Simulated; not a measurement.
# Dielectric function and optical constants of Ba2HN, part 2 of 2

What colour and refractive index does Ba2HN have at this level of theory?

DFT, PBE, plane-wave PAW, default files, scalar-relativistic, independent-particle optical response without local fields.

So far. Step 2 (Ground state and bands): There is a gap, 1.08 eV on the path, so no carriers' term is needed. The cell is left with a pressure of 0.2 GPa and forces up to 0.07 eV/Å, as it stands unrelaxed at this level.

## Step 3: Spectrum

The spectrum is a sum over vertical transitions between filled and empty bands at the fixed density, so many empty bands are needed.

This step: DFT, PBE, plane-wave PAW, default files, scalar-relativistic, independent-particle optical response without local fields.

input.yaml reads:

```yaml
crystal:
  lattice:
    - [2.013, 1.1622060919, 6.831]
    - [-2.013, 1.1622060919, 6.831]
    - [0.0, -2.3244121838, 6.831]
  atoms:
    - { symbol: Ba, position: [0.75996, 0.75996, 0.75996] }
    - { symbol: Ba, position: [0.24004, 0.24004, 0.24004] }
    - { symbol: "N", position: [0.5, 0.5, 0.5] }
    - { symbol: H, position: [0.0, 0.0, 0.0] }
kpoints:
  mp_grid: { grid: [7, 7, 7] }
scf:
  occupations: { method: fixed }
hamiltonian:
  xc: pbe
  pseudopotentials: { kind: paw }
output:
  optics:
    e_range: [0, 22]
    de: 0.05
    sigma: 0.1
    nscf_kmesh: { grid: [10, 10, 10] }
    bands: { spectra_wanted_up_to: 22 }
```

Run with:

```console
> dft run input.yaml --threads 4 --pin off --max-ram 8192MiB --backend cpu --events-out ev --progress --plain --runs-dir out
```

Numbers of over 12 decimals in the logs are rounded to 6 here.

The log of the run:

```text
[...]
Crystal: 4 atoms, lattice volume = 95.888 Å³
Basis set: ecut = 420 eV, 1895 PW (Γ), FFT grids on a1−a3, a2−a3, a3
Bands: 17, of which v1, the nominal top of the filled ones, is band 13 counted from 1 (12 counted from 0)
Symmetry: 12 space group operations
[...]
k-points: 44 of 343
[...]
SCF iter   1: F=—  HF=-12300.989809 eV  |F-HF|=—  |Δ(HF+E_count)|=         —  Δρ=1.45e-3  dr2=1.87e-3  ethr=1.77e-3  ⟨swp⟩=4.9  Hψ=3650  notcnv=0  defer=84
[...]
SCF iter  10: F=-12300.989849 eV  HF=-12300.989849 eV  |F-HF|=1.82e-12  |Δ(HF+E_count)|=  5.46e-12  Δρ=1.90e-8  dr2=4.31e-13  ethr=1.00e-12  ⟨swp⟩=5.1  Hψ=3340  notcnv=0
SCF 1 converged in 10 iterations: F = -12300.989849 eV  dr2 = 4.31e-13
[...]
NSCF: frozen V_eff on 116 k-points
[...]
output.optics: what the bands over the 59 summed would add to eps1, eps2 and the energy-loss function is held between a lower and an upper bound (14 Lanczos steps). eps1, eps2 and their loss function (loss_summed_bands) are given on every row as the summed bands alone make them. Along an axis, on a row where the two bounds hold the loss function to about 1 % of the greater of itself and 0.5 % of |1/eps|, its cell (loss_completed) is given, with the completed eps1 and eps2 that it is formed of (a cell that is left empty reads nan in the table and null in the record). The two bounds hold it so along every axis on all 441 rows up to 22.000 eV. [rest of the remark cut]
SCF converged after 10 iterations
Free energy (F): -12300.989849 eV
[...]
Internal energy: -12300.989849 eV  (E = F + TS)
E sigma→0 (E₀):  -12300.989849 eV
Fermi energy:    7.741249 eV
[...]
--- Band table (eV; the first three rows and the last of 44) ---
  k-point 0: bands = [... 9 lower, 4.8536, 6.2972, 7.1278, 7.1278, 10.9341, 11.0723, 11.3567, 11.3567]
  k-point 1: bands = [... 9 lower, 4.8515, 6.5992, 7.2175, 7.3308, 10.3777, 10.9069, 11.2454, 11.5607]
  k-point 2: bands = [... 9 lower, 5.0711, 7.0329, 7.3714, 7.3727, 9.7366, 10.4550, 11.1576, 12.0265]
  k-point 43: bands = [... 9 lower, 4.9416, 6.9216, 7.1053, 7.2256, 9.9241, 10.1888, 11.3608, 11.8664]
```

Elapsed: 50 s, on 4 threads of Arm Neoverse V2, shared host; peak memory 2.2 GiB; 3.2 min of CPU time.

Numbers from this step:

| Property | Result |
| --- | --- |
| electronic dielectric constant ε∞, mean over x, y and z (by symmetry where fewer were run) | 7.240 |
| absorption onset, first axis (α over 10⁴ cm⁻¹, or the direct gap if that lies higher) | 1.386 eV |
| main peak of Im epsilon, first axis | 3.108 eV |
| photocurrent from vertical transitions in a film 500 nm thick on a perfect mirror (two passes), AM1.5G, no front reflection, all carriers collected | 32.49 mA/cm² |
| least direct gap on the mesh | 1.378 eV |
| bands summed | 59 |
| spectra valid up to | 22.43 eV |
| program's estimate of the k-sum error in Im epsilon | 0.17 % |
| electrons in the f-sum | 23.66 |

The Im ε has structure finer than the step of the table below, so its rows give means over 0.5 eV, whole bins alone (the curve runs from 0 to 22 eV). Peaks (eV: height): E ∥ x or y 2.35: 7.44, 3.10: 7.67, 3.85: 6.28, 4.85: 6.94, 13.75: 3.26, 15.10: 2.73; E ∥ z 2.35: 13.9, 3.20: 7.99, 6.85: 5.86, 14.30: 3.67.

The Im ε by photon energy; means over each step:

| photon energy (eV) | E ∥ x or y | E ∥ z |
| --- | --- | --- |
| 0.5 | 0 | 0 |
| 1.0 | 0.00193 | 0.00358 |
| 1.5 | 1.04 | 0.720 |
| 2.0 | 3.95 | 3.57 |
| 2.5 | 6.96 | 10.8 |
| 3.0 | 6.97 | 6.65 |
| 3.5 | 5.63 | 5.30 |
| 4.0 | 5.10 | 2.77 |
| 4.5 | 5.21 | 2.74 |
| 5.0 | 6.24 | 3.61 |
| 5.5 | 4.86 | 5.07 |
| 6.0 | 4.02 | 5.22 |
| 6.5 | 3.04 | 5.17 |
| 7.0 | 3.29 | 5.27 |
| 7.5 | 3.31 | 4.37 |
| 8.0 | 2.60 | 2.50 |
| 8.5 | 1.75 | 1.18 |
| 9.0 | 1.58 | 1.23 |
| 9.5 | 2.07 | 1.58 |
| 10.0 | 1.27 | 0.927 |
| 10.5 | 0.738 | 0.392 |
| 11.0 | 0.457 | 0.362 |
| 11.5 | 0.647 | 0.448 |
| 12.0 | 0.825 | 0.514 |
| 12.5 | 0.699 | 0.649 |
| 13.0 | 0.578 | 0.580 |
| 13.5 | 2.63 | 1.66 |
| 14.0 | 2.65 | 2.76 |
| 14.5 | 1.90 | 2.92 |
| 15.0 | 2.33 | 2.16 |
| 15.5 | 2.52 | 1.83 |
| 16.0 | 2.27 | 2.68 |
| 16.5 | 2.11 | 2.32 |
| 17.0 | 1.91 | 2.19 |
| 17.5 | 1.89 | 2.43 |
| 18.0 | 1.97 | 2.04 |
| 18.5 | 2.10 | 2.23 |
| 19.0 | 2.15 | 2.46 |
| 19.5 | 1.75 | 2.01 |
| 20.0 | 1.29 | 1.37 |
| 20.5 | 1.21 | 1.01 |
| 21.0 | 1.09 | 0.874 |
| 21.5 | 1.00 | 1.07 |

Table of Re ε by photon energy:

| photon energy (eV) | E ∥ x or y | E ∥ z |
| --- | --- | --- |
| 0.0 | 7.24 | 7.25 |
| 0.5 | 7.39 | 7.41 |
| 1.0 | 8.00 | 8.01 |
| 1.5 | 9.80 | 9.32 |
| 2.0 | 10.4 | 13.0 |
| 2.5 | 7.03 | 3.19 |
| 3.0 | 5.75 | 4.41 |
| 3.5 | 4.16 | 0.815 |
| 4.0 | 2.08 | 1.75 |
| 4.5 | 3.74 | 3.59 |
| 5.0 | 1.38 | 4.19 |
| 5.5 | 1.06 | 3.84 |
| 6.0 | 0.187 | 2.73 |
| 6.5 | 0.542 | 1.21 |
| 7.0 | 0.959 | -0.00416 |
| 7.5 | -0.0626 | -1.76 |
| 8.0 | -0.140 | -1.70 |
| 8.5 | 0.0418 | -0.482 |
| 9.0 | 0.610 | 0.267 |
| 9.5 | 0.215 | 0.254 |
| 10.0 | -0.217 | -0.173 |
| 10.5 | 0.265 | 0.466 |
| 11.0 | 0.865 | 0.970 |
| 11.5 | 1.48 | 1.39 |
| 12.0 | 1.75 | 1.66 |
| 12.5 | 1.51 | 1.97 |
| 13.0 | 2.57 | 2.34 |
| 13.5 | 3.11 | 3.12 |
| 14.0 | 1.04 | 2.82 |
| 14.5 | 1.04 | 0.640 |
| 15.0 | 1.88 | 1.07 |
| 15.5 | 0.897 | 1.40 |
| 16.0 | 0.777 | 1.35 |
| 16.5 | 0.417 | 0.339 |
| 17.0 | 0.533 | 0.939 |
| 17.5 | 0.487 | 0.404 |
| 18.0 | 0.513 | 0.232 |
| 18.5 | 0.296 | 0.384 |
| 19.0 | -0.0772 | -0.281 |
| 19.5 | -0.439 | -0.676 |
| 20.0 | -0.453 | -0.877 |
| 20.5 | -0.321 | -0.602 |
| 21.0 | -0.327 | -0.460 |
| 21.5 | -0.391 | -0.552 |
| 22.0 | -0.338 | -0.646 |

The refractive index n and extinction k by photon energy:

| photon energy (eV) | n, E ∥ x or y | k, E ∥ x or y | n, E ∥ z | k, E ∥ z |
| --- | --- | --- | --- | --- |
| 0 | 2.69 | 0 | 2.69 | 0 |
| 1 | 2.83 | 0 | 2.83 | 0 |
| 2 | 3.27 | 0.546 | 3.61 | 0.254 |
| 3 | 2.72 | 1.29 | 2.45 | 1.27 |
| 4 | 1.95 | 1.32 | 1.58 | 0.863 |
| 5 | 1.97 | 1.59 | 2.23 | 0.887 |
| 6 | 1.46 | 1.39 | 2.09 | 1.28 |
| 7 | 1.48 | 1.12 | 1.58 | 1.58 |
| 8 | 1.11 | 1.17 | 0.872 | 1.57 |
| 9 | 1.03 | 0.678 | 0.858 | 0.684 |
| 10 | 0.723 | 0.860 | 0.627 | 0.753 |
| 11 | 0.960 | 0.239 | 0.999 | 0.170 |
| 12 | 1.35 | 0.278 | 1.30 | 0.182 |
| 13 | 1.61 | 0.139 | 1.54 | 0.155 |
| 14 | 1.38 | 0.931 | 1.82 | 0.714 |
| 15 | 1.59 | 0.807 | 1.34 | 0.845 |
| 16 | 1.25 | 0.887 | 1.48 | 0.915 |
| 17 | 1.12 | 0.849 | 1.29 | 0.855 |
| 18 | 1.13 | 0.869 | 1.05 | 0.935 |
| 19 | 1.04 | 1.07 | 1.07 | 1.19 |
| 20 | 0.668 | 0.948 | 0.602 | 1.11 |
| 21 | 0.628 | 0.849 | 0.491 | 0.838 |
| 22 | 0.518 | 0.779 | 0.306 | 0.860 |

The reflectivity at normal incidence has structure finer than the step of the table below, so its rows give means over 0.5 eV, whole bins alone (the curve runs from 0 to 22 eV). Peaks (eV: height): E ∥ x or y 2.25: 32.8, 4.90: 31.0, 7.50: 25.9, 10.00: 22.0, 13.80: 17.6, 19.75: 28.6, 21.85: 31.9; E ∥ z 2.35: 42.1, 3.30: 33.9, 8.15: 46.6, 10.00: 21.9, 14.40: 20.3, 16.35: 19.3, 20.00: 36.7.

The reflectivity at normal incidence by photon energy; means over each step:

| photon energy (eV) | E ∥ x or y (%) | E ∥ z (%) |
| --- | --- | --- |
| 0.5 | 21.4 | 21.4 |
| 1.0 | 22.9 | 23.0 |
| 1.5 | 26.7 | 26.0 |
| 2.0 | 29.9 | 33.4 |
| 2.5 | 30.7 | 38.0 |
| 3.0 | 29.8 | 28.8 |
| 3.5 | 25.8 | 27.8 |
| 4.0 | 24.3 | 15.0 |
| 4.5 | 24.4 | 15.6 |
| 5.0 | 30.1 | 19.2 |
| 5.5 | 26.9 | 24.2 |
| 6.0 | 26.7 | 25.1 |
| 6.5 | 20.3 | 26.6 |
| 7.0 | 19.7 | 30.4 |
| 7.5 | 24.6 | 38.2 |
| 8.0 | 23.2 | 41.4 |
| 8.5 | 18.9 | 29.7 |
| 9.0 | 11.5 | 13.7 |
| 9.5 | 16.9 | 15.5 |
| 10.0 | 18.8 | 19.2 |
| 10.5 | 7.88 | 5.06 |
| 11.0 | 1.59 | 0.889 |
| 11.5 | 2.41 | 1.50 |
| 12.0 | 3.68 | 2.43 |
| 12.5 | 3.13 | 3.71 |
| 13.0 | 6.23 | 5.39 |
| 13.5 | 15.0 | 10.8 |
| 14.0 | 15.4 | 14.7 |
| 14.5 | 10.8 | 18.0 |
| 15.0 | 12.6 | 13.0 |
| 15.5 | 15.7 | 9.93 |
| 16.0 | 15.3 | 15.4 |
| 16.5 | 16.0 | 17.0 |
| 17.0 | 14.3 | 14.0 |
| 17.5 | 14.2 | 18.1 |
| 18.0 | 14.8 | 17.4 |
| 18.5 | 17.3 | 17.4 |
| 19.0 | 21.9 | 24.4 |
| 19.5 | 26.3 | 29.9 |
| 20.0 | 26.7 | 36.2 |
| 20.5 | 23.9 | 33.7 |
| 21.0 | 25.6 | 29.3 |
| 21.5 | 27.0 | 30.4 |

The loss function −Im 1/ε at q → 0 has structure finer than the step of the table below, so its rows give means over 1 eV, whole bins alone (the curve runs from 0 to 22 eV). Peaks (eV: height): E ∥ x or y 8.5: 0.644, 10.2: 1.19, 10.6: 1.25, 14.6: 0.425; E ∥ z 8.7: 0.863, 10.2: 1.71, 21.1: 1.15.

Loss function −Im 1/ε at q → 0 against energy loss; means over each step:

| energy loss (eV) | E ∥ x or y | E ∥ z |
| --- | --- | --- |
| 1 | 0.00117 | 0.00149 |
| 2 | 0.0342 | 0.0236 |
| 3 | 0.0963 | 0.123 |
| 4 | 0.136 | 0.207 |
| 5 | 0.155 | 0.123 |
| 6 | 0.253 | 0.157 |
| 7 | 0.287 | 0.187 |
| 8 | 0.410 | 0.343 |
| 9 | 0.528 | 0.745 |
| 10 | 0.788 | 1.09 |
| 11 | 0.550 | 0.377 |
| 12 | 0.268 | 0.177 |
| 13 | 0.113 | 0.117 |
| 14 | 0.302 | 0.194 |
| 15 | 0.320 | 0.389 |
| 16 | 0.400 | 0.318 |
| 17 | 0.487 | 0.410 |
| 18 | 0.478 | 0.457 |
| 19 | 0.478 | 0.415 |
| 20 | 0.677 | 0.547 |
| 21 | 0.842 | 0.887 |

From ε follow the optical constants at some laser and lamp lines:

| wavelength (nm) | n xy | k xy | R (%) xy | 1/α xy | n z | k z | R (%) z | 1/α z |
| --- | --- | --- | --- | --- | --- | --- | --- | --- |
| 1550 | 2.77 | 0.000 | 22.0 | over 1 mm | 2.77 | 0.000 | 22.1 | over 1 mm |
| 800 | 3.16 | 0.192 | 27.1 | 331 nm | 3.07 | 0.147 | 25.9 | 432 nm |
| 532 | 3.19 | 1.159 | 32.5 | 37 nm | 3.69 | 1.863 | 42.1 | 23 nm |
| 450 | 2.76 | 1.176 | 28.9 | 30 nm | 2.23 | 1.405 | 28.1 | 25 nm |
| 365 | 2.28 | 1.153 | 24.6 | 25 nm | 1.84 | 1.630 | 31.4 | 18 nm |
| 308 | 1.93 | 1.268 | 24.3 | 19 nm | 1.59 | 0.826 | 14.0 | 30 nm |
| 248 | 1.98 | 1.587 | 30.5 | 12 nm | 2.23 | 0.886 | 20.5 | 22 nm |

Rows near the edge hang on the gap, which this functional as a rule makes too small, and phonon-assisted absorption is left out.

In reflection the computed colour is faintly green: x = 0.313, y = 0.351, luminous reflectivity 34 %.

The f-sum over the summed bands holds 23.7 of the cell's 26 electrons outside the frozen cores, 16 of which lie in bands more than 12 eV below the Fermi level, whose transitions come at higher energies. Up to 22 eV the strength has a mean oscillator energy of 7.0 eV, well above the main peak, so higher transitions carry much of it.

## Step 4: Static response with local fields

A static field by perturbation theory: the induced potential is included, and the Born charges come with it.

This step: DFT, PBE, plane-wave PAW, default files, scalar-relativistic, static field response by perturbation theory with local fields.

input.yaml: that of step 3 with these lines changed.

```diff
@@ -17,8 +17,2 @@
   pseudopotentials: { kind: paw }
-output:
-  optics:
-    e_range: [0, 22]
-    de: 0.05
-    sigma: 0.1
-    nscf_kmesh: { grid: [10, 10, 10] }
-    bands: { spectra_wanted_up_to: 22 }
+dielectric: {}
```

The log of the run:

```text
[...]
Crystal: 4 atoms, lattice volume = 95.888 Å³
Basis set: ecut = 420 eV, 1895 PW (Γ), exchange–correlation on 100×100×100 points (8 copies of the dense FFT grid, shifted against one another)
Bands: 17, of which v1, the nominal top of the filled ones, is band 13 counted from 1 (12 counted from 0)
Symmetry: 12 space group operations
k-points: 100 of 343 (irreducible under 2 space group operations, time reversal used)
[...]
SCF iter   1: F=—  HF=-12300.989720 eV  |F-HF|=—  |Δ(HF+E_count)|=         —  Δρ=1.46e-3  dr2=1.92e-3  ethr=1.77e-3  ⟨swp⟩=4.9  Hψ=8299  notcnv=0  defer=195
[...]
SCF iter   9: F=-12300.989840 eV  HF=-12300.989840 eV  |F-HF|=2.18e-11  |Δ(HF+E_count)|=  6.57e-10  Δρ=1.11e-7  dr2=1.47e-11  ethr=1.00e-12  ⟨swp⟩=5.2  Hψ=7768  notcnv=0
SCF 1 converged in 9 iterations: F = -12300.989840 eV  dr2 = 1.47e-11
[...]
DFPT response loops at Γ: preconditioner auto → Resta (q_TF=auto, 2.195 Å⁻¹)  ε∞=7.0 (no band partly filled); β = 1.00, the filter's whole step (`scf.mixing.beta` (0.50) is not read by the response loops at its default; to damp them type it under 1.00, their step now; it binds the ground state too); Broyden in place of MSR1
── the response to a field inside a basis, on 8×8×8 k-points: an SCF that follows is theirs, and a resumed run solves both again ──
Bands: 14, of which v1, the nominal top of the filled ones, is band 13 counted from 1 (12 counted from 0)
k-points: 60 of 512
[...]
Eigensolver: Dense (60 Hₖ)
SCF iter   1: F=—  HF=-12300.988028 eV  |F-HF|=—  |Δ(HF+E_count)|=         —  Δρ=1.34e-4  dr2=5.54e-6  ethr=1.00e-1
[...]
SCF iter   4: F=-12300.988032 eV  HF=-12300.988032 eV  |F-HF|=1.03e-7  |Δ(HF+E_count)|=   5.00e-7  Δρ=1.81e-5  dr2=8.73e-8  ethr=1.76e-9
SCF 1 converged in 4 iterations: F = -12300.988032 eV  dr2 = 8.73e-8
[...]
SCF converged after 9 iterations
Free energy (F): -12300.989840 eV
[...]
Internal energy: -12300.989840 eV  (E = F + TS)
E sigma→0 (E₀):  -12300.989840 eV
Fermi energy:    7.741245 eV
[...]
--- Band table (eV; the first three rows and the last of 100) ---
  k-point 0: bands = [... 9 lower, 4.8536, 6.2972, 7.1278, 7.1278, 10.9341, 11.0723, 11.3567, 11.3567]
  k-point 1: bands = [... 9 lower, 4.8515, 6.5992, 7.2175, 7.3308, 10.3777, 10.9069, 11.2454, 11.5607]
  k-point 2: bands = [... 9 lower, 5.0711, 7.0329, 7.3714, 7.3727, 9.7366, 10.4550, 11.1576, 12.0265]
  k-point 99: bands = [... 9 lower, 4.9416, 6.9216, 7.1053, 7.2256, 9.9241, 10.1888, 11.3608, 11.8664]
--- Dielectric response (ions clamped): 3 representative field directions + reference, inside a basis on a mesh of 512 k-points (Σ response iterations 12) ---
  ε∞ (high-frequency dielectric tensor):
        6.955364    -0.000000     0.000000
        0.000000     6.955364     0.000000
        0.000000     0.000000     6.279366
  Born effective charges Z* (e; rows j = field, columns β = displacement):
    site 0:
         2.74823   -0.00000    0.00000
         0.00000    2.74823    0.00000
         0.00000    0.00000    2.06525
    site 1:
         2.74823   -0.00000    0.00000
         0.00000    2.74823    0.00000
         0.00000    0.00000    2.06525
    site 2:
        -4.16039    0.00000   -0.00000
         0.00000   -4.16039   -0.00000
        -0.00000   -0.00000   -2.52275
    site 3:
        -1.33607    0.00000    0.00000
         0.00000   -1.33607   -0.00000
         0.00000   -0.00000   -1.60774
  Z* charge neutrality: 2.007e-3 e pre-enforcement
  solved inside a basis spanned on kpoints, on 8×8×8 k-points, its susceptibility summed on 12×12×12: ε∞ is read to err by 2.2e-2, Z* by 1.7e-2 e (field_mesh: kpoints solves on kpoints); Z* is corrected for what the basis lacks
```

Run time: 40 s. Hardware: 4 threads; peak memory 1.2 GiB.

This step gave:

| Item | Value |
| --- | --- |
| electronic dielectric constant ε∞, mean over x, y and z (by symmetry where fewer were run) | 6.730 |

ε∞ with local fields:

```
6.96 0.00 0.00
0.00 6.96 0.00
0.00 0.00 6.28
```

Diagonal elements. Born, by row:

| atom | Z*xx (e) | Z*yy (e) | Z*zz (e) |
| --- | --- | --- | --- |
| Ba1 | 2.748 | 2.748 | 2.065 |
| Ba2 | 2.748 | 2.748 | 2.065 |
| N3 | -4.16 | -4.16 | -2.523 |
| H4 | -1.336 | -1.336 | -1.608 |

Mean Born charges are Ba +2.52, N -3.61 and H -1.43, against formal valences of +2, -3 and -1. They are far from isotropic: N has -4.16, -4.16 and -2.52 along x, y and z.

## Step 5: Results

```json
{
 "gap on the path": "1.08 eV",
 "least direct gap on the path": "1.36 eV",
 "electronic dielectric constant ε∞, mean over x, y and z (by symmetry where fewer were run) (independent particles)": "7.24",
 "absorption onset, first axis (α over 10⁴ cm⁻¹, or the direct gap if that lies higher)": "1.39 eV",
 "main peak of Im epsilon, first axis": "3.11 eV",
 "photocurrent from vertical transitions in a film 500 nm thick on a perfect mirror (two passes), AM1.5G, no front reflection, all carriers collected": "32.5 mA/cm²",
 "electronic dielectric constant ε∞, mean over x, y and z (by symmetry where fewer were run) (static response with local fields)": "6.73"
}
```

**Reading.** At this level (PBE, independent particles) Ba2HN has a mean ε∞ = 7.24 (6.73 with local fields) and n = 2.77 at 1550 nm (E ∥ x); absorption sets in near 1.4 eV, and Im ε peaks at 3.1 eV (E ∥ x). The gap is indirect (1.08 eV), so absorption without phonons can begin only at the direct gap of 1.36 eV. Absorption passes 10⁴ cm⁻¹ from the direct gap on, 1.38 eV, in the infrared, so it absorbs across the visible. Distinct maxima of Im ε, read by a parabola through the highest points, lie at 2.35 eV (7.4), 3.11 eV (7.7), 3.84 eV (6.3) and 4.83 eV (7.0) for E ∥ x or y. The static values by axis are 7.24 (xy), 7.25 (z). The f-sum over the summed bands holds 23.7 of the cell's 26 electrons outside the frozen cores, 16 of which lie in bands more than 12 eV below the Fermi level, whose transitions come at higher energies. Up to 22 eV the strength has a mean oscillator energy of 7.0 eV, well above the main peak, so higher transitions carry much of it. In reflection the computed colour is faintly green: x = 0.313, y = 0.351, luminous reflectivity 34 %. With local fields and the functional's kernel the static response is 6.73 against 7.24 for independent particles (-7 %). In the base spectrum excitons and phonon-assisted transitions are missing, and so are local fields; PBE gaps are as a rule too small, which pulls the onset down and ε∞ up. In the base run ε includes the program's bounded estimate of what the bands above those summed add. Spin-orbit coupling is left out although heavy atoms are present.

[Logs are printed without paths, hosts, clocks, repeated set-up lines and the standing remarks that a program may print on its own settings, such as how far it seeks lower states.]

[Hosts, paths, dates, database ids (printed as entryN), source tags and the programs' standing remarks are cut or masked in the printed files.]
